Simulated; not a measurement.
```xyz
4
Lattice="4.000 0.000 0.000 -2.000 3.464 0.000 0.000 0.000 20.358" Properties=species:S:1:pos:R:3 subject="Monolayer InSe: surface electronic structure" method="DFT, PBEsol, plane-wave PAW, default files, scalar-relativistic" program="unnamed code" settings_of_one_run="cutoff 420 eV, 6×6×1 k-mesh, Fermi-Dirac occupations, smearing width 0.02 eV, photon energies (21.2, 60, 400, 1486.7, 9251.7) eV, gaussian fwhm 0.35 eV, lorentzian fwhm at zero 0.05 eV, sample temperature 300 K, light linear, emission gaussian fwhm 0.2 eV, emission angle 75 deg from the normal, DOS method Gaussian, spectral half width 0.05 eV, supercell matrix ([1, 0, 0], [0, 1, 0], [0, 0, 1]), primitive lattice ([4.0, 0.0, 0.0], [-2.0, 3.464102, 0.0], [0.0, 0.0, 20.357712]) Å, paw, PAW set soft 2" cost="7 runs, 71 s in all on 4 threads of Arm Neoverse V2, shared host (the runs of this entry)" notes="The program’s warnings: structure snapped to symmetry. At 1486.7 eV the valence spectrum has its highest listed peaks within 13 eV at 0.8 eV (Se 4p), 1.5 eV (Se 4p), 2.7 eV (Se 4p), 5.4 eV (mixed, In 5s leading) and 11.4 eV (Se 4s), and the deeper In 4d line at 13.7 eV is higher still (without the spin–orbit splitting that a measurement shows). Spin–orbit coupling is left out, which matters for the heavy atoms here. The affinity uses the Kohn–Sham gap, which is too small, so the true affinity is lower and the true ionisation potential usually higher." ionisation_potential="5.98 eV" electron_affinity_kohn_sham="4.36 eV"
Se    0.000    2.309   12.829
In    2.000    1.155   11.556
In    2.000    1.155    8.803
Se    0.000    2.309    7.531
```

```xyz
4
Lattice="3.799 0.000 0.000 0.508 3.765 0.000 0.000 0.000 17.736" Properties=species:S:1:pos:R:3 subject="Bands by layer and vacuum level of monolayer SnO" method="DFT, PBEsol, plane-wave PAW, default files, scalar-relativistic" program="unnamed code" settings_of_one_run="cutoff 420 eV, 8×8×1 k-mesh, Fermi-Dirac occupations, smearing width 0.02 eV, photon energies (21.2, 100, 1486.7, 5414.7) eV, gaussian fwhm 0.15 eV, lorentzian fwhm at zero 0.05 eV, lorentzian slope 0.03 eV per eV, sample temperature 300 K, light unpolarised, analyser angle 60 deg from the beam (unpolarised) or the polarisation (linear), emission gaussian fwhm 0.2 eV, DOS method Gaussian, spectral half width 0.2 eV, supercell matrix ([1, 0, 0], [0, 1, 0], [0, 0, 1]), paw, PAW set soft 2" cost="7 runs, 67 s in all on 4 threads of Arm Neoverse V2, shared host (the runs of this entry)" notes="At 1486.7 eV the valence spectrum has its highest listed peaks within 13 eV at 0.2 eV (Sn 5s), 0.6 eV (Sn 5s), 1.3 eV (Sn 5s), 4.8 eV (mixed, Sn 5s leading) and 7.1 eV (Sn 5s), and the deeper Sn 4d line at 20.2 eV is higher still (without the spin–orbit splitting that a measurement shows). Spin–orbit coupling is left out, which matters for the heavy atoms here. The affinity uses the Kohn–Sham gap, which is too small, so the true affinity is lower and the true ionisation potential usually higher." ionisation_potential="5.36 eV" electron_affinity_kohn_sham="2.87 eV"
Sn    0.065    0.056   10.055
O     4.115    1.936    8.884
O     2.469    3.819    8.884
Sn    2.219    1.940    7.714
```

```xyz
6
Lattice="3.565 0.000 0.000 -1.782 3.087 0.000 0.000 0.000 21.205" Properties=species:S:1:pos:R:3 subject="Bands by layer and vacuum level of monolayer HfNCl" method="DFT, PBEsol, plane-wave PAW, default files, scalar-relativistic" program="unnamed code" settings_of_one_run="cutoff 420 eV, 12×12×1 k-mesh, Fermi-Dirac occupations, smearing width 0.02 eV, photon energies (21.2, 40.8, 1486.7, 5414.7, 9251.7) eV, gaussian fwhm 0.6 eV, lorentzian fwhm at zero 0.2 eV, lorentzian slope 0.03 eV per eV, sample temperature 300 K, light linear, analyser angle 30 deg from the beam (unpolarised) or the polarisation (linear), emission gaussian fwhm 0.2 eV, DOS method Gaussian, spectral half width 0.15 eV, supercell matrix ([1, 0, 0], [0, 1, 0], [0, 0, 1]), paw, PAW set soft 2" cost="7 runs, 97 s in all on 4 threads of Arm Neoverse V2, shared host (the runs of this entry)" notes="Spin–orbit coupling is left out, which matters for the heavy atoms here. The affinity uses the Kohn–Sham gap, which is too small, so the true affinity is lower and the true ionisation potential usually higher." ionisation_potential="6.68 eV" electron_affinity_kohn_sham="4.34 eV" hf_5d_centre_of_the_filled_part_above_minus_10_ev_from_the_plotted_curve_layer_3="-3.04 eV"
Cl    0.000    2.058   13.670
Hf    1.782    1.029   11.891
N     0.000    0.000   11.454
N     1.782    1.029    9.751
Hf    0.000    0.000    9.314
Cl    0.000    2.058    7.535
```

[Logs are printed without paths, hosts, clocks, repeated set-up lines and the standing remarks that a program may print on its own settings, such as how far it seeks lower states.]

[Hosts, paths, dates, database ids (printed as entryN), source tags and the programs' standing remarks are cut or masked in the printed files.]

[Maps of the electrostatic potential energy from the program leave out the sawtooth potential of an applied field or a dipole correction, so their vacuum need not be flat; work functions include it.]
